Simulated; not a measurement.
# hypothetical Gd2AsSe2: which magnetic order is lowest

Aim: find out whether hypothetical Gd2AsSe2 carries moments, and which collinear order costs least.

Main program and level: unnamed code; PBE with U = 4.8 eV on Gd f; plane-wave spin-polarised DFT, collinear, default PAW files, relaxation of atoms and cell.

Most raw output is cut from this account.

In doubt: warnings of the run leave room for a lower electronic state (step 5), so energies may not be the lowest and differences between runs may mislead; couplings from runs with rigid moments are approximate, which bears on exchange couplings and what follows from them.

## 1. Set-up

The structure is tetragonal, space group I4/mmm (No. 139). The conventional cell has a = 3.974 Å, b = 3.974 Å, c = 13.848 Å, α = 90.00°, β = 90.00°, γ = 90.00°. Nearest to Gd lie 4 Se at 2.30 Å and 4 As at 3.63 Å and 4 Gd at 3.64 Å. As has 8 Gd at 3.63 Å nearest. Se has 4 Gd at 2.30 Å nearest. invented: Gd2BiO2 (I4/mmm) with Se for O, As for Bi. Farther neighbours and most contacts between anions are not listed.

## 2. A first, coarse relaxation

Lattice and positions are set free, within the symmetry that the program keeps.

Input file input.yaml:

```yaml
crystal:
  lattice:
    - [-1.987191, 1.987191, 6.923845]
    - [1.987191, -1.987191, 6.923845]
    - [1.987191, 1.987191, -6.923845]
  atoms:
    - { symbol: Gd, position: [0.66636983, 0.66636983, 0.0], spin: 7.0 }
    - { symbol: Gd, position: [0.33363017, 0.33363017, 0.0], spin: 7.0 }
    - { symbol: As, position: [0.0, 0.0, 0.0] }
    - { symbol: Se, position: [0.75, 0.25, 0.5] }
    - { symbol: Se, position: [0.25, 0.75, 0.5] }
magnetization:
  spin_polarized: true
kpoints:
  mp_grid: { grid: [6, 6, 6] }
hamiltonian:
  xc: pbe
  hubbard: { sites: [{ species: Gd, l: f, u_eff: 4.8 }] }
scf:
  occupations: { method: fermi_dirac, width: 0.02 }
  lower_state_search: "off"
relax:
  adjacent_minimum: "off"
  f_tol: 0.05
  max_steps: 40
  cell: { stress_tol: 0.5 }
```

The run is started by

```console
$ dft run input.yaml --threads 2 --pin off --max-ram 5120MiB --backend cpu --events-out ev --progress --plain --runs-dir out
```

Run time: 2.5 min. Hardware: 2 threads of Arm Neoverse V1, shared host; peak memory 0.8 GiB.

The steps of the relaxation:

```csv
step,energy less that of the first step (eV),largest force component (eV/Å),pressure (GPa),volume (Å³)
1,0.0000,14.3545,63.62,109.37
2,-7.1136,8.1836,32.27,118.22
3,-10.4261,4.1706,14.00,124.75
4,-11.7524,1.9324,3.95,127.35
5,-12.0838,0.3305,0.73,123.99
6,-12.1090,0.0931,0.07,126.16
7,-12.1101,0.0167,-0.04,126.06
8*,-12.1156,0.0174,0.03,126.06
```

Relaxation steps marked * repeat the geometry before them on a plane-wave basis chosen anew for their cell, so energy and pressure can jump there.

The run keeps the 16 symmetry operations that it works with, so distortions that break them were not tested.

```csv
"conventional cell, symmetrised",before,after,change
a (Å),3.974,4.137,+4.1 %
b (Å),3.974,4.137,+4.1 %
c (Å),13.848,14.730,+6.4 %
volume (Å³/atom),21.87,25.21,+15.3 %
```

The atoms that moved most (Å, as changes of fractional coordinates times the final cell):

```csv
atom,dx,dy,dz,length
Gd1,0.000,0.000,-0.804,0.804
Gd2,0.000,0.000,0.804,0.804
```

The relaxation ends with a largest force component of 0.017 eV/Å and a pressure of 0.03 GPa.

## 3. Relaxing the structure

This relaxation starts from the cell in which the run before ended, with a plane-wave basis chosen for that cell.

input.yaml, the sections that differ from step 2:

```yaml
crystal:
  lattice:
    - [-2.06864571, 2.06864571, 7.36479117]
    - [2.06864571, -2.06864571, 7.36479117]
    - [2.06864571, 2.06864571, -7.36479117]
  atoms:
    - { symbol: Gd, position: [0.61178697, 0.61178697, 0.0], spin: 7.0 }
    - { symbol: Gd, position: [0.38821303, 0.38821303, 0.0], spin: 7.0 }
    - { symbol: As, position: [0.0, 0.0, 0.0] }
    - { symbol: Se, position: [0.75, 0.25, 0.5] }
    - { symbol: Se, position: [0.25, 0.75, 0.5] }
kpoints:
  mp_grid: { grid: [10, 10, 10] }
relax:
  adjacent_minimum: "off"
  f_tol: 0.01
  max_steps: 60
  cell: {}
# magnetization, hamiltonian, scf: as in step 2
```

Elapsed: 5.6 min, on 2 threads; peak memory 1.6 GiB; 11 min of CPU time.

Step by step:

```csv
step,energy less that of the first step (eV),largest force component (eV/Å),pressure (GPa),volume (Å³)
1,0.0000,0.0916,0.00,126.06
2,-0.0026,0.0442,-0.17,125.78
3,-0.0027,0.0347,0.06,125.43
4,-0.0029,0.0011,0.02,125.49
5*,-0.0028,0.0012,0.02,125.49
```

Relaxation steps marked * repeat the geometry before them on a plane-wave basis chosen anew for their cell, so energy and pressure can jump there.

The run keeps the 16 symmetry operations that it works with, so distortions that break them were not tested.

```
conventional cell, symmetrised  before   after  change
                         a (Å)   4.137   4.119  -0.4 %
                         b (Å)   4.137   4.119  -0.4 %
                         c (Å)  14.730  14.792  +0.4 %
              volume (Å³/atom)   25.21   25.10  -0.5 %
```

The atoms that moved most (Å, as changes of fractional coordinates times the final cell):

| atom | dx | dy | dz | length |
| --- | --- | --- | --- | --- |
| Gd2 | 0.000 | 0.000 | 0.014 | 0.014 |
| Gd1 | 0.000 | 0.000 | -0.014 | 0.014 |

Final coordinates:

```xyz
5
Lattice="-2.0596 2.0596 7.3960 2.0596 -2.0596 7.3960 2.0596 2.0596 -7.3960" Properties=species:S:1:pos:R:3 pbc="T T T"
Gd    0.0000    0.0000    9.0356
Gd    0.0000    0.0000    5.7565
As    0.0000    0.0000    0.0000
Se    0.0000    2.0596    3.6980
Se    2.0596    0.0000    3.6980
```

The relaxation ends with a largest force component of 0.0012 eV/Å and a pressure of 0.02 GPa.

## 4. Start 1: ferro ++

The density is converged from the given moments; the state reached depends on that start.

All moments start parallel, the simplest order.

input.yaml, the sections that differ from step 3:

```yaml
crystal:
  lattice:
    - [-2.05956529, 2.05956529, 7.39602965]
    - [2.05956529, -2.05956529, 7.39602965]
    - [2.05956529, 2.05956529, -7.39602965]
  atoms:
    - { symbol: Gd, position: [0.6108394, 0.6108394, 0.0], spin: 7.0 }
    - { symbol: Gd, position: [0.3891606, 0.3891606, 0.0], spin: 7.0 }
    - { symbol: As, position: [0.0, 0.0, 0.0] }
    - { symbol: Se, position: [0.75, 0.25, 0.5] }
    - { symbol: Se, position: [0.25, 0.75, 0.5] }
scf:
  occupations: { method: fermi_dirac, width: 0.02 }
checkpoint:
  write: ground.run
  compress: false
  write_wavefunctions: false
  write_every: 100000
# magnetization, kpoints, hamiltonian: as in step 3
# relax: removed
```

Wall time 86 s (2 threads); peak memory 1.4 GiB.

Site moment by atom:

```csv
atom,site moment (μB)
Gd1,7.10
Gd2,7.10
As3,-0.11
Se4,-0.06
Se5,-0.06
```

The run ends ferromagnetic, with moments up to 7.10 μB.

## 5. Order 2, typed as antiferro +−

Now an order with opposed moments, at the same cutoff and smearing.

input.yaml, as its differences from that of step 4:

```diff
@@ -7,3 +7,3 @@
     - { symbol: Gd, position: [0.6108394, 0.6108394, 0.0], spin: 7.0 }
-    - { symbol: Gd, position: [0.3891606, 0.3891606, 0.0], spin: 7.0 }
+    - { symbol: Gd, position: [0.3891606, 0.3891606, 0.0], spin: -7.0 }
     - { symbol: As, position: [0.0, 0.0, 0.0] }
@@ -25 +25,6 @@
   write_every: 100000
+output:
+  write_density: true
+  write_potential: true
+  elf: true
+  volumetric_format: npy
```

The job ended after 3.4 min (2 threads; peak memory 1.5 GiB; 6.7 min of CPU time).

Site moment by atom:

| atom | site moment (μB) |
| --- | --- |
| Gd1 | 7.05 |
| Gd2 | -7.05 |
| As3 | 0.00 |
| Se4 | 0.00 |
| Se5 | 0.00 |

The run ends antiferromagnetic, with moments up to 7.05 μB, 8.57 meV an atom above the first run in free energy.

Spin density in the ac plane of the conventional cell at fractional y = 0.000, with atoms of Gd and As and Se within 0.2 Å of it.

Values in e/Å³, 24 rows by 14 columns, each cell a mean:
```
  0   0   0   0   0   0   0   0   0   0   0   0   0   0
  0   0   0   0   0   0   0   0   0   0   0   0   0   0
  0   0   0   0   0   0   0   0   0   0   0   0   0   0
  0   0   0   0   0   0   0   0   0   0   0   0   0   0
  0   0   0   0   0   0   0   0   0   0   0   0   0   0
  0   0   0   0   0   0   0   0   0   0   0   0   0   0
  0   0   0   0   0   0   0   0   0   0   0   0   0   0
  0   0   0   0   0   0   0   0   0   0   0   0   0   0
  6   3   1   0   0   0   0   0   0   0   0   0   2   5
 11   6   1   0   0   0   0   0   0   0   0   0   3   9
  1   1   0   0   0   0   0   0   0   0   0   0   0   1
  0   0   0   0   0   0   0   0   0   0   0   0   0   0
  0   0   0   0   0   0   0   0   0   0   0   0   0   0
 -3  -1   0   0   0   0   0   0   0   0   0   0  -1  -2
-13  -7  -2   0   0   0   0   0   0   0   0   0  -3 -10
 -3  -2   0   0   0   0   0   0   0   0   0   0  -1  -2
  0   0   0   0   0   0   0   0   0   0   0   0   0   0
  0   0   0   0   0   0   0   0   0   0   0   0   0   0
  0   0   0   0   0   0   0   0   0   0   0   0   0   0
  0   0   0   0   0   0   0   0   0   0   0   0   0   0
  0   0   0   0   0   0   0   0   0   0   0   0   0   0
  0   0   0   0   0   0   0   0   0   0   0   0   0   0
  0   0   0   0   0   0   0   0   0   0   0   0   0   0
  0   0   0   0   0   0   0   0   0   0   0   0   0   0
```
Columns run along a (4.1 Å), rows up along c (14.8 Å), edges of the conventional cell, whose origin can differ from the input's. Atoms in or near the plane, at fractional coordinates: Gd at (0.00, 0.61), Gd at (0.00, 0.39), As at (0.00, 0.00), Se at (0.50, 0.75), Se at (0.50, 0.25).

Valence density in the ac plane of the conventional cell at fractional y = 0.000, with atoms of Gd and As and Se within 0.2 Å of it. It is the smooth field of the valence electrons, not physical close to the nuclei.

Ten steps, logarithmic in the rise over the least value, from '_' (0 e/Å³) to '@' (25 e/Å³), each cell a mean:
```
%%**==::..__________..::++##
::::....______________....::
____________________________
____________....____________
________..::--==--::..______
______..--**@@@@%%==::..____
____....--++%%%%##==::..____
--::......::::::::::....::::
##**==::..__________..--++##
%%##++--..__________::==**%%
++==--..______________::--==
..________________________..
....____________________....
**++==::____________..::==**
%%##++--..__________::==**%%
**++==::..............--++**
........::::--==--::........
____....--**@@@@%%==::..____
______..::++%%%%##==::..____
________..::::::::....______
____________________________
____________________________
----::..____________....::--
@@##==::..__________..--**%%
```
Columns run along a (4.1 Å), rows up along c (14.8 Å), edges of the conventional cell, whose origin can differ from the input's. Atoms in or near the plane, at fractional coordinates: Gd at (0.00, 0.61), Gd at (0.00, 0.39), As at (0.00, 0.00), Se at (0.50, 0.75), Se at (0.50, 0.25).

ELF in the ac plane of the conventional cell at fractional y = 0.000, with atoms of Gd and As and Se within 0.2 Å of it. It is the smooth field of the valence electrons, not physical close to the nuclei.

Values, 24 rows by 14 columns, each cell a mean:
```
0.34 0.45 0.61 0.68 0.64 0.44 0.22 0.16 0.31 0.55 0.67 0.66 0.54 0.38
0.67 0.68 0.69 0.65 0.51 0.30 0.15 0.12 0.20 0.40 0.59 0.68 0.69 0.67
0.48 0.45 0.38 0.29 0.20 0.15 0.14 0.13 0.14 0.17 0.24 0.33 0.42 0.46
0.07 0.07 0.08 0.15 0.30 0.45 0.55 0.57 0.51 0.38 0.23 0.11 0.07 0.07
0.03 0.05 0.17 0.42 0.64 0.75 0.78 0.78 0.77 0.71 0.55 0.29 0.10 0.04
0.06 0.12 0.33 0.60 0.73 0.66 0.43 0.34 0.53 0.72 0.69 0.49 0.21 0.08
0.08 0.13 0.33 0.62 0.77 0.73 0.56 0.50 0.64 0.77 0.73 0.50 0.22 0.10
0.40 0.34 0.26 0.32 0.53 0.72 0.78 0.79 0.76 0.65 0.42 0.27 0.30 0.37
0.68 0.77 0.70 0.41 0.18 0.24 0.38 0.42 0.32 0.18 0.25 0.56 0.76 0.73
0.49 0.75 0.79 0.53 0.17 0.06 0.09 0.11 0.07 0.08 0.32 0.69 0.81 0.64
0.68 0.62 0.46 0.22 0.09 0.09 0.12 0.13 0.11 0.08 0.13 0.33 0.55 0.66
0.17 0.15 0.12 0.12 0.14 0.16 0.17 0.17 0.16 0.15 0.13 0.12 0.14 0.16
0.28 0.24 0.16 0.12 0.12 0.14 0.16 0.16 0.15 0.13 0.11 0.13 0.20 0.26
0.74 0.73 0.60 0.32 0.10 0.07 0.10 0.12 0.09 0.07 0.18 0.46 0.68 0.74
0.42 0.74 0.80 0.55 0.18 0.07 0.11 0.13 0.09 0.09 0.33 0.71 0.81 0.60
0.73 0.72 0.58 0.32 0.22 0.37 0.53 0.57 0.47 0.29 0.24 0.45 0.67 0.73
0.24 0.22 0.23 0.41 0.65 0.77 0.78 0.78 0.79 0.74 0.54 0.30 0.21 0.23
0.08 0.14 0.36 0.64 0.76 0.68 0.43 0.34 0.54 0.74 0.73 0.53 0.24 0.10
0.05 0.10 0.29 0.56 0.72 0.70 0.55 0.50 0.63 0.73 0.67 0.44 0.18 0.06
0.03 0.04 0.13 0.34 0.57 0.72 0.78 0.79 0.76 0.66 0.47 0.23 0.08 0.03
0.13 0.12 0.11 0.13 0.21 0.32 0.40 0.42 0.37 0.27 0.16 0.11 0.12 0.13
0.59 0.57 0.51 0.41 0.27 0.17 0.12 0.11 0.13 0.21 0.33 0.46 0.54 0.58
0.62 0.65 0.69 0.68 0.57 0.35 0.17 0.13 0.24 0.46 0.64 0.69 0.68 0.63
0.28 0.36 0.58 0.66 0.64 0.45 0.22 0.17 0.32 0.56 0.67 0.64 0.49 0.29
```
Columns run along a (4.1 Å), rows up along c (14.8 Å), edges of the conventional cell, whose origin can differ from the input's. Atoms in or near the plane, at fractional coordinates: Gd at (0.00, 0.61), Gd at (0.00, 0.39), As at (0.00, 0.00), Se at (0.50, 0.75), Se at (0.50, 0.25).

## 6. Start 3: antiferro q=(0,0,1/2) +−+−

Wavevectors q are in fractions of the reciprocal vectors of the first cell as typed.

The cell is doubled to 10 atoms to hold this order.

input.yaml, the sections that differ from step 5:

```yaml
crystal:
  lattice:
    - [-2.05956529, 2.05956529, 7.39602965]
    - [2.05956529, -2.05956529, 7.39602965]
    - [4.11913058, 4.11913058, -14.7920593]
  atoms:
    - { symbol: Gd, position: [0.6108394, 0.6108394, 0.0], spin: 7.0 }
    - { symbol: Gd, position: [0.6108394, 0.6108394, 0.5], spin: -7.0 }
    - { symbol: Gd, position: [0.3891606, 0.3891606, 0.0], spin: 7.0 }
    - { symbol: Gd, position: [0.3891606, 0.3891606, 0.5], spin: -7.0 }
    - { symbol: As, position: [0.0, 0.0, 0.0] }
    - { symbol: As, position: [0.0, 0.0, 0.5] }
    - { symbol: Se, position: [0.75, 0.25, 0.25] }
    - { symbol: Se, position: [0.75, 0.25, 0.75] }
    - { symbol: Se, position: [0.25, 0.75, 0.25] }
    - { symbol: Se, position: [0.25, 0.75, 0.75] }
kpoints:
  mp_grid: { grid: [10, 10, 5] }
# magnetization, hamiltonian, scf, checkpoint: as in step 5
# output: removed
```

Wall time 5.6 min (2 threads); peak memory 3.9 GiB.

Residual by cycle:

cycle, log10 residual and a bar from the least value:
```
        1        2.3 ##############################
        2        1.9 ###########################
        3        0.9 ##################
        4        0.4 ##############
        5       -0.8 ####
        6       -1.0 ##
        7       -1.2
```

The run was cut off at its time limit.

After 7 cycles the residual stands at 0.058.

## 7. Run 4 (antiferro q=(1/2,1/2,1/2) +−−+)

The cell is doubled to 10 atoms to hold this order.

input.yaml, the sections that differ from step 6:

```yaml
crystal:
  lattice:
    - [-4.11913058, 4.11913058, 14.7920593]
    - [0.0, 0.0, 14.7920593]
    - [0.0, 4.11913058, 0.0]
  atoms:
    - { symbol: Gd, position: [0.0, 0.6108394, 0.0], spin: 7.0 }
    - { symbol: Gd, position: [0.5, 0.6108394, 0.0], spin: -7.0 }
    - { symbol: Gd, position: [0.0, 0.3891606, 0.0], spin: -7.0 }
    - { symbol: Gd, position: [0.5, 0.3891606, 0.0], spin: 7.0 }
    - { symbol: As, position: [0.0, 0.0, 0.0] }
    - { symbol: As, position: [0.5, 0.0, 0.0] }
    - { symbol: Se, position: [0.0, 0.25, 0.5] }
    - { symbol: Se, position: [0.5, 0.25, 0.5] }
    - { symbol: Se, position: [0.5, 0.75, 0.5] }
    - { symbol: Se, position: [0.0, 0.75, 0.5] }
kpoints:
  mp_grid: { grid: [5, 10, 10] }
# magnetization, hamiltonian, scf, checkpoint: as in step 6
```

Elapsed: 5.6 min, on 2 threads; peak memory 3.1 GiB.

Residual by cycle:

cycle, log10 residual and a bar from the least value:
```
        1        2.3 ##############################
        2        1.9 ############################
        3        0.9 #######################
        4        0.3 #####################
        5       -0.8 ################
        6       -1.1 ##############
        7       -1.4 #############
        8       -2.8 ######
        9       -3.5 ###
       10       -4.1
```

The run was cut off at its time limit.

After 10 cycles the residual stands at 7.3e-5.

## 8. Ranking

Lowest of the starts tried; no proof of the ground state. Ranking, by row:

```
 typed order        final state  order kept  energy over the lowest (meV an atom)  energy (meV a magnetic atom)  largest moment (μB)  net moment (μB a cell)  atoms
    ferro ++      ferromagnetic         yes                                     0                             0                7.096                   14.31      5
antiferro +-  antiferromagnetic         yes                                  8.57                         21.43                7.052                       0      5
```

## 9. Results

```
lowest state found                : ferromagnetic (typed ferro ++)
largest site moment in that state : 7.10 μB
net moment a cell in that state   : 14.3 μB
next state                        : antiferromagnetic, 21.4 meV a magnetic atom higher
```

**Reading.** Of the runs that finished, the ferromagnetic state from the start «ferro ++» lies lowest, with moments up to 7.10 μB, 21 meV a magnetic atom below the next, an antiferromagnetic state. The moments on Gd change by no more than 1 % between the orders, so they keep their size. A coupling run on the lowest state with moments reads a negative rotation (-12 meV a cell at q = (0.00, 0.00, 0.30) of its cell, a point of a coarse mesh), so another order, collinear or not, may lie lower; for orders in the ranking the self-consistent energies outweigh this reading. Not in the ranking, since the run did not finish: «antiferro q=(0,0,1/2) +−+−» and «antiferro q=(1/2,1/2,1/2) +−−+». Over both relaxations the volume changed by +14.7 %. The shortest Gd–Gd distance went from 3.64 to 3.28 Å.

To bear in mind: Only free energies at a smearing of 0.02 eV are compared; with states at the Fermi level the differences shift at zero width. Only the starts of this study were tried, which is no proof of the ground state: further patterns and wavevectors are not in the ranking. The 4f shell is half filled, so it carries no orbital moment to first order.

[Logs and program files are shortened in this print: banners, set-up blocks, solver, clock and traceback lines can be left out without a mark of their own.]

[Logs are printed without paths, hosts, clocks, repeated set-up lines and the standing remarks that a program may print on its own settings, such as how far it seeks lower states.]

[Hosts, paths, dates, database ids (printed as entryN), source tags and the programs' standing remarks are cut or masked in the printed files.]

[Where a cell is said to come from a database of computed structures, the database is the Materials Project.]
